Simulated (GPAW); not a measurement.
# Dielectric function and optical constants of Li2O

Wanted: where Li2O starts to absorb, how strongly, and its refractive index.

Method: DFT, PBE, plane-wave PAW (GPAW data sets), scalar-relativistic, RPA, optical limit, in GPAW 26.7.0.

**1. The starting structure**

It takes space group Fm-3m (No. 225, cubic). Conventional cell: a = 4.610 Å, b = 4.610 Å, c = 4.610 Å, α = 90.00°, β = 90.00°, γ = 90.00°. Nearest to O lie 8 Li at 2.00 Å. Li has 4 O at 2.00 Å nearest. Farther neighbours and most contacts between anions are not listed.

Coordinates:

```cif
data_structure
_symmetry_space_group_name_H-M 'Fm-3m'
_symmetry_Int_Tables_number 225
_cell_length_a 4.6100
_cell_length_b 4.6100
_cell_length_c 4.6100
_cell_angle_alpha 90.000
_cell_angle_beta 90.000
_cell_angle_gamma 90.000
_cell_volume 97.97
loop_
_atom_site_label
_atom_site_type_symbol
_atom_site_symmetry_multiplicity
_atom_site_Wyckoff_symbol
_atom_site_fract_x
_atom_site_fract_y
_atom_site_fract_z
_atom_site_occupancy
O1 O 4 a 0.00000 0.00000 0.00000 1
Li1 Li 8 c 0.25000 0.25000 0.75000 1
```

**2. Ground state**

First the ground state: is it a metal or has it a gap?

This step: DFT, PBE, plane-wave PAW (GPAW data sets), scalar-relativistic, ground state (GPAW 26.7.0).

gs.py

```python
from ase import Atoms
from ase.dft.bandgap import bandgap
from gpaw import GPAW, PW, FermiDirac

atoms = Atoms(['O', 'Li', 'Li'],
              cell=[[0.000000000000, 2.305000000000, 2.305000000000],
                    [2.305000000000, 0.000000000000, 2.305000000000],
                    [2.305000000000, 2.305000000000, 0.000000000000]],
              scaled_positions=[[0.000000000000, 0.000000000000, 0.000000000000],
                                [0.750000000000, 0.750000000000, 0.750000000000],
                                [0.250000000000, 0.250000000000, 0.250000000000]],
              pbc=[True, True, True])
atoms.calc = GPAW(mode=PW(500), xc='PBE', kpts={'size': (8, 8, 8), 'gamma': True},
                  occupations=FermiDirac(0.05), maxiter=150, txt='gs.txt')
print('energy (eV)', atoms.get_potential_energy())
print('Fermi level (eV)', atoms.calc.get_fermi_level())
print('valence electrons', atoms.calc.get_number_of_electrons())
print('gap (eV)', bandgap(atoms.calc, output=None)[0])
print('direct gap (eV)', bandgap(atoms.calc, direct=True, output=None)[0])
atoms.calc.write('gs.gpw')
```

Command:

```sh
OMP_NUM_THREADS=1 python gs.py
```

Numbers of over 12 decimals in the logs are rounded to 6 here.

What it wrote:

```text
__  _  _
 | _ |_)|_||  |
 |__||  | ||/\| - 26.7.0

Versions:
  Python: 3.12.14
  ASE:    3.29.0
  Numpy:  2.5.5
  Scipy:  1.18.1
  Libxc:  7.0.0

Input parameters:
  mode=PW(ecut=500.0),
  kpts=MonkhorstPack(size=(8, 8, 8), gamma=True),
  maxiter=150,
  occupations=Occupations(name='fermi-dirac', width=0.05, fixmagmom=False),
  xc=XC(name='PBE')

Diagonalizing LCAO Hamiltonian
Converting LCAO to pw mode

                  Li

           Li

       O

Atoms  # Å, Bohr magnetons
|   | symbol |        x |        y |        z |    initial magnetic moments |
| 0 |      O | 0.000000 | 0.000000 | 0.000000 | ( 0.0000,  0.0000,  0.0000) |
| 1 |     Li | 3.457500 | 3.457500 | 3.457500 | ( 0.0000,  0.0000,  0.0000) |
| 2 |     Li | 1.152500 | 1.152500 | 1.152500 | ( 0.0000,  0.0000,  0.0000) |

Unit cell  # Å
| periodic |        x |        y |        z |  lengths |    angles |
|      yes | 0.000000 | 2.305000 | 2.305000 | 3.259762 | 60.000000 |
|      yes | 2.305000 | 0.000000 | 2.305000 | 3.259762 | 60.000000 |
|      yes | 2.305000 | 2.305000 | 0.000000 | 3.259762 | 60.000000 |

Number of symmetries: 48
Symmetry operations  # r_c * U_cc + t_c -> r_c
|    | kind |            matrix            |
|  0 |  σ   |  1, 0, 0,  1, 0,-1,  1,-1, 0 |
|  1 |  C2  |  1, 0, 0,  1,-1, 0,  1, 0,-1 |
|  2 |  E   |  1, 0, 0,  0, 1, 0,  0, 0, 1 |
|  3 |  σ   |  1, 0, 0,  0, 0, 1,  0, 1, 0 |
|  4 |  C4  |  1, 0,-1,  1, 0, 0,  1,-1, 0 |
|  5 |  S6  |  1, 0,-1,  1,-1, 0,  1, 0, 0 |
|  6 |  σ   |  1, 0,-1,  0, 1,-1,  0, 0,-1 |
|  7 |  C3  |  1, 0,-1,  0, 0,-1,  0, 1,-1 |
|  8 |  S6  |  1,-1, 0,  1, 0, 0,  1, 0,-1 |
|  9 |  C4  |  1,-1, 0,  1, 0,-1,  1, 0, 0 |
| 10 |  C3  |  1,-1, 0,  0,-1, 1,  0,-1, 0 |
| 11 |  σ   |  1,-1, 0,  0,-1, 0,  0,-1, 1 |
| 12 |  σ   |  0, 1, 0,  1, 0, 0,  0, 0, 1 |
| 13 |  C4  |  0, 1, 0,  0, 1,-1, -1, 1, 0 |
| 14 |  C3  |  0, 1, 0,  0, 0, 1,  1, 0, 0 |
| 15 |  S6  |  0, 1, 0, -1, 1, 0,  0, 1,-1 |
| 16 |  C2  |  0, 1,-1,  1, 0,-1,  0, 0,-1 |
| 17 |  σ   |  0, 1,-1,  0, 1, 0, -1, 1, 0 |
| 18 |  S4  |  0, 1,-1,  0, 0,-1,  1, 0,-1 |
| 19 |  C4  |  0, 1,-1, -1, 1, 0,  0, 1, 0 |
| 20 |  C3  |  0, 0, 1,  1, 0, 0,  0, 1, 0 |
| 21 |  σ   |  0, 0, 1,  0, 1, 0,  1, 0, 0 |
| 22 |  S6  |  0, 0, 1,  0,-1, 1, -1, 0, 1 |
| 23 |  C4  |  0, 0, 1, -1, 0, 1,  0,-1, 1 |
| 24 |  S4  |  0, 0,-1,  1, 0,-1,  0, 1,-1 |
| 25 |  C3  |  0, 0,-1,  0, 1,-1,  1, 0,-1 |
| 26 |  C2  |  0, 0,-1,  0,-1, 0, -1, 0, 0 |
| 27 |  S6  |  0, 0,-1, -1, 0, 0,  0,-1, 0 |
| 28 |  S4  |  0,-1, 1,  1,-1, 0,  0,-1, 0 |
| 29 |  C4  |  0,-1, 1,  0, 0, 1, -1, 0, 1 |
| 30 |  C2  |  0,-1, 1,  0,-1, 0,  1,-1, 0 |
| 31 |  σ   |  0,-1, 1, -1, 0, 1,  0, 0, 1 |
| 32 |  C3  |  0,-1, 0,  1,-1, 0,  0,-1, 1 |
| 33 |  S6  |  0,-1, 0,  0, 0,-1, -1, 0, 0 |
| 34 |  S4  |  0,-1, 0,  0,-1, 1,  1,-1, 0 |
| 35 |  C2  |  0,-1, 0, -1, 0, 0,  0, 0,-1 |
| 36 |  C2  | -1, 1, 0,  0, 1, 0,  0, 1,-1 |
| 37 |  S6  | -1, 1, 0,  0, 1,-1,  0, 1, 0 |
| 38 |  S4  | -1, 1, 0, -1, 0, 1, -1, 0, 0 |
| 39 |  C3  | -1, 1, 0, -1, 0, 0, -1, 0, 1 |
| 40 |  S6  | -1, 0, 1,  0, 0, 1,  0,-1, 1 |
| 41 |  C2  | -1, 0, 1,  0,-1, 1,  0, 0, 1 |
| 42 |  C3  | -1, 0, 1, -1, 1, 0, -1, 0, 0 |
| 43 |  S4  | -1, 0, 1, -1, 0, 0, -1, 1, 0 |
| 44 |  C2  | -1, 0, 0,  0, 0,-1,  0,-1, 0 |
| 45 |  i   | -1, 0, 0,  0,-1, 0,  0, 0,-1 |
| 46 |  σ   | -1, 0, 0, -1, 1, 0, -1, 0, 1 |
| 47 |  C2  | -1, 0, 0, -1, 0, 1, -1, 1, 0 |

BZ-sampling:
  Number of BZ points: 512
  Number of IBZ points: 29

  Monkhorst-Pack size: [8, 8, 8]
  Monkhorst-Pack shift: [0.0625, 0.0625, 0.0625]

K-points  # in reciprocal-cell coordinates
|     |                                coordinates |     weight |
|   0 | (  0.00000000,   0.00000000,   0.00000000) | 0.00195312 |
|   1 | (  0.12500000,   0.12500000,   0.00000000) | 0.01171875 |
|   2 | (  0.12500000,   0.12500000,   0.12500000) | 0.01562500 |
|   3 | (  0.25000000,   0.12500000,   0.12500000) | 0.02343750 |
|   4 | (  0.25000000,   0.25000000,   0.00000000) | 0.01171875 |
|   5 | (  0.25000000,   0.25000000,   0.12500000) | 0.04687500 |
|   6 | (  0.25000000,   0.25000000,   0.25000000) | 0.01562500 |
|   7 | (  0.37500000,   0.25000000,  -0.37500000) | 0.04687500 |
|   8 | (  0.37500000,   0.25000000,   0.12500000) | 0.04687500 |
|   9 | (  0.37500000,   0.25000000,   0.25000000) | 0.04687500 |
| ... |                                            |            |
|  28 | (  0.50000000,   0.50000000,   0.50000000) | 0.00781250 |

Plane wave coefficients: 636
Cutoff: 500.0 eV

Spin-components: 1 (collinear spins)
Bands:           9
Projectors:      11
Spin-degeneracy: 2
Datatype:        complex128

Parallelization:
  kpt:    1
  domain: 1
  band:   1

Density:
  Valence electrons: 8.0
  Components: 1
  Grid points: [18 18 18]
  Charge: 0.0  # |e|

Potential:
  Grid points: [18 18 18]

species:
  O:
    name:    Oxygen
    id:
    Z:       8.0
    valence: 6
    core:    2
    charge:  0.0  # [|e|]
    compensation charges:
      type: gauss
      rc: 0.21  # [Å]
      lmax: 2
    cutoffs:
      filter: 1.17  # [Å]
      core: 0.83  # [Å]
    projectors
    | kind |    occ | energy [eV] | rcut [Å] |
    |   2s |  2.000 |     -23.961 |    0.688 |
    |   2p |  4.000 |      -9.029 |    0.598 |
    |    s |        |       3.251 |    0.688 |
    |    p |        |      18.182 |    0.598 |
    |    d |        |       0.000 |    0.619 |

    Using partial waves for O as LCAO basis

  Li:
    name:    Lithium
    id:
    Z:       3.0
    valence: 1
    core:    2
    charge:  0.0  # [|e|]
    compensation charges:
      type: gauss
      rc: 0.33  # [Å]
      lmax: 2
    cutoffs:
      filter: 1.91  # [Å]
      core: 2.55  # [Å]
    projectors
    | kind |    occ | energy [eV] | rcut [Å] |
    |   2s |  1.000 |      -2.874 |    1.058 |
    |   2p |  0.000 |      -1.090 |    1.058 |
    |    s |        |      24.337 |    1.058 |

    Using partial waves for Li as LCAO basis

Reference energy: -2446.427942  # eV

eigensolver:
  PPCG
  Converge bands: occupied
  niter=2

density mixing:
  MSR1-Mixer
  Pratt-step length: 0.05
  Maximum mixing coefficient: 0.75
  Old densities: 10
  SVD Regularization: 0.005
  Good broyden scale: 1.0
  Trust region scale: 1.0
  Backstep threshold: 4.0
  History deletion threshold: 6.0
  Fourier metric: weight=20.0, sigma=0.015

occupation numbers:
  Fermi-Dirac:
    width: 0.0500  # eV

poisson solver:
  ecut: 4000.0  # eV

xc functional:
  name: PBE with 2 nearest neighbor stencil

convergence criteria:
- Maximum [total energy] change in last 3 cyles: 0.0005 eV / valence electron
- Maximum integral of absolute [dens]ity change: 0.0001 electrons / valence electron
- Maximum integral of absolute [eigenst]ate change: 4e-08 eV^2 / valence electron
maximum number of iterations: 150

SCF iterations
|iter     |      energy | eigst |  dens |
|iter:   1||  -14.780554 | -0.34 |       |
|iter:   2||  -14.573107 | -2.41 | -0.76 |
|iter:   3||  -13.997740 | -1.55 | -0.81 |
|iter:   4||  -13.992726 | -3.03 | -1.25 |
|iter:   5||  -13.998608 | -3.07 | -1.53 |
|iter:   6||  -13.998770 | -5.42 | -2.59 |
|iter:   7||  -13.998815c| -5.70 | -2.93 |
|iter:   8||  -13.998815c| -8.03c| -4.33c|

Converged in 8 steps
SCF loop duration: 2.754 s (0.344 s/step)
Energy contributions relative to reference atoms: (reference = -2446.427942)

Energy contributions:
  Kinetic:          14.461713
  Coulomb:         -12.341945
  Zero:              0.036594
  External:          0.000000
  Xc:              -16.155177
  Entropy:          -0.000000
  Spinorbit:         0.000000
  ----------------------------
  Free energy:     -13.998815
  Extrapolated:    -13.998815

dipole moment: (-12.961718, -12.961718, -12.961718)  # |e|*Ang

Fermi level: 3.077
Eigenvalues  # (at kpt = [0.000, 0.000, 0.000])
| band index |      eig [eV] | occ [0-2] |
|          0 |       -14.153 |     2.000 |
|          1 |         1.405 |     2.000 |
|          2 |         1.406 |     2.000 |
|          3 |         1.406 |     2.000 |
|          4 |         6.668 |     0.000 |
|          5 |        13.380 |     0.000 |
|          6 |        13.380 |     0.000 |
|          7 |        13.380 |     0.000 |
|          8 |        20.570 |     0.000 |

Gap: 4.962 eV
Transition (v -> c):
  (s=0, k=0, n=3, [0.00, 0.00, 0.00]) -> (s=0, k=24, n=4, [0.50, 0.50, 0.00])
Direct/indirect transitions are different
Direct gap: 5.262 eV
Transition at: (s=0, k=0, n=3, [0.00, 0.00, 0.00])

--- standard output ---
energy (eV) -13.998815
Fermi level (eV) 3.077134
valence electrons 8.0
gap (eV) 4.962204
direct gap (eV) 5.262434
```

Run time: 4.2 s. Hardware: 1 thread of Arm Neoverse V2, shared host; peak memory 0.13 GiB.

This step gave:

```
energy                 : -14.00 eV
Fermi energy           : 3.077 eV
gap on the k-mesh      : 4.962 eV
direct gap on the mesh : 5.262 eV
electrons              : 8
```

There is a gap, 4.96 eV on this mesh (points off the mesh can give less), so no carriers' term is needed.

**3. Bands for the response**

The response needs many more empty bands than the density does.

This step: DFT, PBE, plane-wave PAW (GPAW data sets), scalar-relativistic, bands at fixed density (GPAW 26.7.0).

nscf.py

```python
from ase.dft.bandgap import bandgap
from gpaw import GPAW, FermiDirac

calc = GPAW('gs.gpw').fixed_density(kpts={'size': (12, 12, 12), 'gamma': True}, nbands=25, convergence={'bands': 19},
                                    occupations=FermiDirac(0.001), txt='nscf.txt')
print('gap (eV)', bandgap(calc, output=None)[0])
print('direct gap (eV)', bandgap(calc, direct=True, output=None)[0])
print('top band over the Fermi level (eV)', min(calc.get_eigenvalues(kpt=k)[18] for k in range(len(calc.get_ibz_k_points()))) - calc.get_fermi_level())
calc.write('full.gpw', mode='all')
```

Command:

```sh
OMP_NUM_THREADS=1 python nscf.py
```

What it wrote:

```text
Diagonalizing LCAO Hamiltonian
Converting LCAO to pw mode
convergence criteria:
- Maximum integral of absolute [eigenst]ate change: 4e-08 eV^2 / valence electron
maximum number of iterations: 150

SCF iterations
|iter     |      energy | eigst |  dens |
|iter:   1||             | +3.08 |       |
|iter:   2||             | +1.14 |       |
|iter:   3||             | -1.14 |       |
|iter:   4||             | -2.89 |       |
|iter:   5||             | -4.61 |       |
|iter:   6||             | -6.01 |       |
|iter:   7||             | -7.14 |       |
|iter:   8||             | -7.93c|       |
SCF steps: 8
  __  _  _
 | _ |_)|_||  |
 |__||  | ||/\| - 26.7.0

Versions:
  Python: 3.12.14
  ASE:    3.29.0
  Numpy:  2.5.5
  Scipy:  1.18.1
  Libxc:  7.0.0

Input parameters:
  mode=PW(ecut=500.0),
  convergence={'bands': 19},
  gpts=array([18, 18, 18]),
  kpts=MonkhorstPack(size=(12, 12, 12), gamma=True),
  maxiter=150,
  nbands=25,
  occupations=Occupations(name='fermi-dirac', width=0.001, fixmagmom=False),
  parallel={},
  xc=XC(name='PBE')

--- standard output ---
gap (eV) 4.962204
direct gap (eV) 5.262434
top band over the Fermi level (eV) 33.328938
```

Run time: 16 s. Hardware: 1 thread; peak memory 0.16 GiB.

**4. Dielectric function, RPA**

Local fields let the induced charge screen the field inside the cell, which as a rule lowers ε, most along directions where the density is uneven.

This step: DFT, PBE, plane-wave PAW (GPAW data sets), scalar-relativistic, RPA, optical limit (GPAW 26.7.0).

df.py

```python
from gpaw.response.df import DielectricFunction

df = DielectricFunction('full.gpw', frequencies={'type': 'nonlinear', 'domega0': 0.03, 'omega2': 8},
                        ecut=60,
                        eta=0.2,
                        nbands=19,
                        txt='df.txt')
for direction in ['x']:
    df.get_dielectric_function(xc='RPA', direction=direction, filename=f'df_{direction}.csv')
```

Command:

```sh
OMP_NUM_THREADS=1 python df.py
```

What it wrote:

```text
Using integrator: PointIntegrator
NonLinearFrequencyDescriptor(from 0.000 to 63.145 eV, 494 points)
Nonperiodic BCs:  [False False False]
Using integrator: PointIntegrator
NonLinearFrequencyDescriptor(from 0.000 to 63.145 eV, 494 points)
Nonperiodic BCs:  [False False False]

Calculating chi0 body with:
    Ground state adapter containing:
    Number of spins: 1
    Number of kpoints: 1728
    Number of irreducible kpoints: 72
    Number of completely occupied states: 4
    Number of partially occupied states: 4

    Linear response parametrization:
    q_c: [0.0, 0.0, 0.0]
    Number of frequency points: 494
    Planewave cutoff: 60.0
    Number of bands: 19
    Number of planewaves: 27
    Broadening (eta): 0.2

Integrating chi0 body.

Symmetries of q_c:
    Direct symmetries (Uq -> q): 48
    Indirect symmetries (TUq -> q): 0
In total 48 allowed symmetries.

72 groups of equivalent kpoints. 95.833333% reduction.

Integral kind: spectral function

Calculating chi0 optical extensions with:
    Ground state adapter containing:
    Number of spins: 1
    Number of kpoints: 1728
    Number of irreducible kpoints: 72
    Number of completely occupied states: 4
    Number of partially occupied states: 4

    Linear response parametrization:
    Number of frequency points: 494
    Planewave cutoff: 60.0
    Number of bands: 19
    Number of planewaves: 27
    Broadening (eta): 0.2
Integrating chi0 head and wings.

Symmetries of q_c:
    Direct symmetries (Uq -> q): 48
    Indirect symmetries (TUq -> q): 0
In total 48 allowed symmetries.

72 groups of equivalent kpoints. 95.833333% reduction.

Integral kind: spectral function wings
```

It took 3.3 s on 1 thread; peak memory 0.18 GiB.

Numbers from this step:

```
electronic dielectric constant ε∞, mean over x, y and z (by symmetry where fewer were run) : 2.678
main peak of Im epsilon, first axis                                                        : 7.398 eV
```

Some rows of df_x.csv (energy; Re and Im without local fields; Re and Im with them):

```text
0.000000, 2.876831, -0.000000, 2.678090, -0.000000
0.555532, 2.883923, 0.005147, 2.684269, 0.004484
1.143969, 2.907424, 0.010974, 2.704743, 0.009559
1.768324, 2.952336, 0.018113, 2.743856, 0.015771
2.431988, 3.027360, 0.027740, 2.809160, 0.024138
3.138794, 3.148887, 0.042421, 2.914867, 0.036886
3.893091, 3.352444, 0.069255, 3.091810, 0.060198
4.699832, 3.739494, 0.140412, 3.428583, 0.122589
5.564682, 4.468910, 0.728314, 4.049844, 0.655085
6.494155, 5.339236, 2.338894, 4.703559, 1.906988
7.495775, 2.345347, 3.924096, 2.445848, 3.425227
8.578281, 0.889649, 3.284497, 1.211531, 3.047936
9.751884, 1.114620, 0.618218, 0.902610, 0.634232
11.028587, 2.532323, 2.269233, 2.245985, 1.903821
12.422601, 2.057441, 2.633666, 1.785929, 1.875302
13.950874, -0.125623, 2.606925, 0.498011, 2.434800
15.633783, -0.069102, 1.110705, 0.088014, 1.090796
17.496047, 0.283235, 0.836432, 0.416208, 0.783322
19.567954, 0.233905, 0.712366, 0.368401, 0.744820
```

(Part 1 of 2 ends here.)

[Machine, clock and banner lines and Python warnings are left out of the logs.]

[Logs are printed without paths, hosts, clocks, repeated set-up lines and the standing remarks that a program may print on its own settings, such as how far it seeks lower states.]

[Hosts, paths, dates, database ids (printed as entryN), source tags and the programs' standing remarks are cut or masked in the printed files.]
